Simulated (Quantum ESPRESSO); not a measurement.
# CrTe: which magnetic order is lowest, part 2 of 2

Wanted: the moments of CrTe and the energy of each order that was tried.

Quantum ESPRESSO 7.5; LDA; plane waves with GBRV 1.5 LDA potentials, no spin-orbit coupling.

So far, absolute magnetization (μB): step 2 (start 1: ferro ++) 7.21; step 3 (antiferromagnetic, Kohn–Sham states 28, start moments [3.0 …) 6.74.

## Step 4: Run 3, typed as antiferro q=(0,0,1/2) +−+−

The cell is doubled to 8 atoms to hold this order. The wavevector q is in fractions of the reciprocal vectors of the crystal's primitive cell, as the cells of these inputs are built from it; moments change sign between cells as cos(2π q·R).

Contents of pw.in:

```
&CONTROL
  calculation = 'scf'
  prefix = 'pwscf'
  outdir = './tmp'
  pseudo_dir = './pseudo'
  disk_io = 'nowf'
/
&SYSTEM
  ibrav = 0
  nat = 8
  ntyp = 3
  ecutwfc = 40
  ecutrho = 280
  nbnd = 52
  occupations = 'smearing'
  smearing = 'fd'
  degauss = 0.00367493
  nspin = 2
  starting_magnetization(1) = 0.2143
  starting_magnetization(2) = -0.2143
  starting_magnetization(3) = 0
/
&ELECTRONS
  conv_thr = 1.6d-08
  electron_maxstep = 150
  mixing_beta = 0.3
/
ATOMIC_SPECIES
Cr1    51.9961 cr_lda_v1.5.uspp.F.UPF
Cr2    51.9961 cr_lda_v1.5.uspp.F.UPF
Te    127.6000 te_lda_v1.uspp.F.UPF
CELL_PARAMETERS angstrom
   3.9810000000    0.0000000000    0.0000000000
  -1.9905000000    3.4476471325    0.0000000000
   0.0000000000    0.0000000000   12.4220000000
ATOMIC_POSITIONS crystal
Cr1     0.0000000000    0.0000000000    0.0000000000
Cr2     0.0000000000    0.0000000000    0.5000000000
Cr1     0.0000000000    0.0000000000    0.2500000000
Cr2     0.0000000000    0.0000000000    0.7500000000
Te      0.3333333333    0.6666666667    0.1250000000
Te      0.3333333333    0.6666666667    0.6250000000
Te      0.6666666667    0.3333333333    0.3750000000
Te      0.6666666667    0.3333333333    0.8750000000
K_POINTS automatic
6 6 3 0 0 0
```

The run is started by

```
> OMP_NUM_THREADS=1 mpirun -n 4 pw.x -nk 4 -in pw.in > pw.out
```

The program printed:

```text
     [... lines left out ...]
Program PWSCF v.7.5 starts
     [... lines left out ...]
     number of atoms/cell      =            8
     [... lines left out ...]
     number of electrons       =        80.00
     number of Kohn-Sham states=           52
     kinetic-energy cutoff     =      40.0000  Ry
     charge density cutoff     =     280.0000  Ry
     scf convergence threshold =      1.6E-08
     [... lines left out ...]
     12 Sym. Ops. (no inversion) found ( 6 have fractional translation)
     [... lines left out ...]
     number of k points=    14  Fermi-Dirac smearing, width (Ry)=  0.0037
     [... lines left out ...]
     iteration # 13     ecut=    40.00 Ry     beta= 0.30
     [... lines left out ...]
     Magnetic moment per site  (integrated on atomic sphere of radius R)
     atom   1 (R=0.287)  charge= 12.6262  magn=  3.1260
     atom   2 (R=0.287)  charge= 12.6262  magn= -3.1259
     atom   3 (R=0.287)  charge= 12.6262  magn=  3.1260
     atom   4 (R=0.287)  charge= 12.6262  magn= -3.1259
     atom   5 (R=0.287)  charge=  3.4185  magn= -0.0645
     atom   6 (R=0.287)  charge=  3.4186  magn=  0.0644
     atom   7 (R=0.287)  charge=  3.4287  magn= -0.0000
     atom   8 (R=0.287)  charge=  3.4287  magn= -0.0000
     [... lines left out ...]
     the Fermi energy is    10.7596 ev
!    total energy              =    -807.99371894 Ry
     estimated scf accuracy    <       0.00000001 Ry
     smearing contrib. (-TS)   =      -0.00325217 Ry
     [... lines left out ...]
     total magnetization       =     0.00 Bohr mag/cell
     absolute magnetization    =    13.95 Bohr mag/cell
     convergence has been achieved in  13 iterations
```

Wall time 51 s (4 MPI ranks of Arm Neoverse V1, shared host); peak memory 0.95 GiB.

Spin moment in the atom's sphere by atom:

```csv
atom,spin moment in the atom's sphere (μB)
Cr1,3.13
Cr2,-3.13
Cr3,3.13
Cr4,-3.13
Te5,-0.06
Te6,0.06
Te7,0.00
Te8,0.00
```

This step gave:

- smearing term TS: 0.04425 eV
- magnetization: 0 μB
- absolute magnetization: 13.95 μB
- final state: antiferromagnetic

## Step 5: Run 4, typed as no spin polarisation

Contents of pw.in:

```
&CONTROL
  calculation = 'scf'
  prefix = 'pwscf'
  outdir = './tmp'
  pseudo_dir = './pseudo'
  disk_io = 'nowf'
/
&SYSTEM
  ibrav = 0
  nat = 4
  ntyp = 2
  ecutwfc = 40
  ecutrho = 280
  nbnd = 28
  occupations = 'smearing'
  smearing = 'fd'
  degauss = 0.00367493
/
&ELECTRONS
  conv_thr = 8d-09
  electron_maxstep = 150
  mixing_beta = 0.3
/
ATOMIC_SPECIES
Cr     51.9961 cr_lda_v1.5.uspp.F.UPF
Te    127.6000 te_lda_v1.uspp.F.UPF
CELL_PARAMETERS angstrom
   3.9810000000    0.0000000000    0.0000000000
  -1.9905000000    3.4476471325    0.0000000000
   0.0000000000    0.0000000000    6.2110000000
ATOMIC_POSITIONS crystal
Cr      0.0000000000    0.0000000000    0.0000000000
Cr      0.0000000000    0.0000000000    0.5000000000
Te      0.3333333333    0.6666666667    0.2500000000
Te      0.6666666667    0.3333333333    0.7500000000
K_POINTS automatic
6 6 6 0 0 0
```

The program printed:

```text
     [... lines left out ...]
Program PWSCF v.7.5 starts
     [... lines left out ...]
     number of atoms/cell      =            4
     [... lines left out ...]
     number of electrons       =        40.00
     number of Kohn-Sham states=           28
     kinetic-energy cutoff     =      40.0000  Ry
     charge density cutoff     =     280.0000  Ry
     scf convergence threshold =      8.0E-09
     [... lines left out ...]
     24 Sym. Ops., with inversion, found (12 have fractional translation)
     [... lines left out ...]
     number of k points=    28  Fermi-Dirac smearing, width (Ry)=  0.0037
     [... lines left out ...]
     iteration # 12     ecut=    40.00 Ry     beta= 0.30
     [... lines left out ...]
     the Fermi energy is    10.4992 ev
!    total energy              =    -403.88319652 Ry
     estimated scf accuracy    <          1.3E-09 Ry
     smearing contrib. (-TS)   =      -0.00820870 Ry
     [... lines left out ...]
     convergence has been achieved in  12 iterations
```

Wall time 10 s (4 MPI ranks); peak memory 0.41 GiB; 41 s of CPU time.

This step gave:

| Item | Value |
| --- | --- |
| smearing term TS | 0.1117 eV |
| final state | non-magnetic (no spin polarisation) |

## Step 6: Ranking

An order is kept where moments of 0.15 μB or more survive with the typed signs; meshes match where a doubled cell samples the same k points as the first cell.

Orders:

```
                     start        final state  typed order kept  energy over the lowest (meV a seeded atom)  largest site moment (μB)  net moment (μB a cell of the first run)  mesh matched  CPU time (s)
                  ferro ++      ferromagnetic               yes                                       2.486                     3.202                                    6.873           yes          82.4
              antiferro +-  antiferromagnetic               yes                                       32.53                     3.047                                        0           yes         103.5
antiferro q=(0,0,1/2) +-+-  antiferromagnetic               yes                                           0                     3.126                                        0           yes           202
      no spin polarisation       non-magnetic                 -                                       773.2                         0                                        0           yes         41.28
```

## Step 7: Energy mapping

E = −Σ J e·e over ordered pairs of unit vectors, so each pair counts twice. As many shells are taken as there are differences of energy, so the couplings are solved for and no residual tests the model; further shells are folded in, and shells whose pairs keep their relative signs in all orders cancel and are not probed. Couplings from the energies:

```csv
pair,distance (Å),neighbours an atom,J (meV)
Cr-Cr,3.106,2,7.512
Cr-Cr,6.211,2,-4.378
```

## Step 8: What came out

* lowest state found: antiferromagnetic (from antiferro q=(0,0,1/2) +-+-)
* largest site moment: 3.13 μB
* next state with moments: ferromagnetic, 2.49 meV a seeded atom higher
* state without moments: 773 meV a seeded atom higher
* J of the weightiest shell (Cr-Cr, 3.11 Å; E = −Σ J e·e, ordered pairs): 7.51 meV

What this shows: The two lowest states lie so close that the mesh, the smearing, the functional or spin–orbit coupling could swap them. Forming the moments gains more than four times the spread of the orders, as local moments do. The largest moment changes by 4.8 % between the kept orders, as for well localised moments. This is the lowest of 4 collinear or spinless starts, no proof of the ground state.

[Logs and program files are shortened in this print: banners, set-up blocks, solver, clock and traceback lines can be left out without a mark of their own.]

[Logs are printed without paths, hosts, clocks, repeated set-up lines and the standing remarks that a program may print on its own settings, such as how far it seeks lower states.]

[Hosts, paths, dates, database ids (printed as entryN), source tags and the programs' standing remarks are cut or masked in the printed files.]

[Where a cell is said to come from a database of computed structures, the database is the Materials Project.]
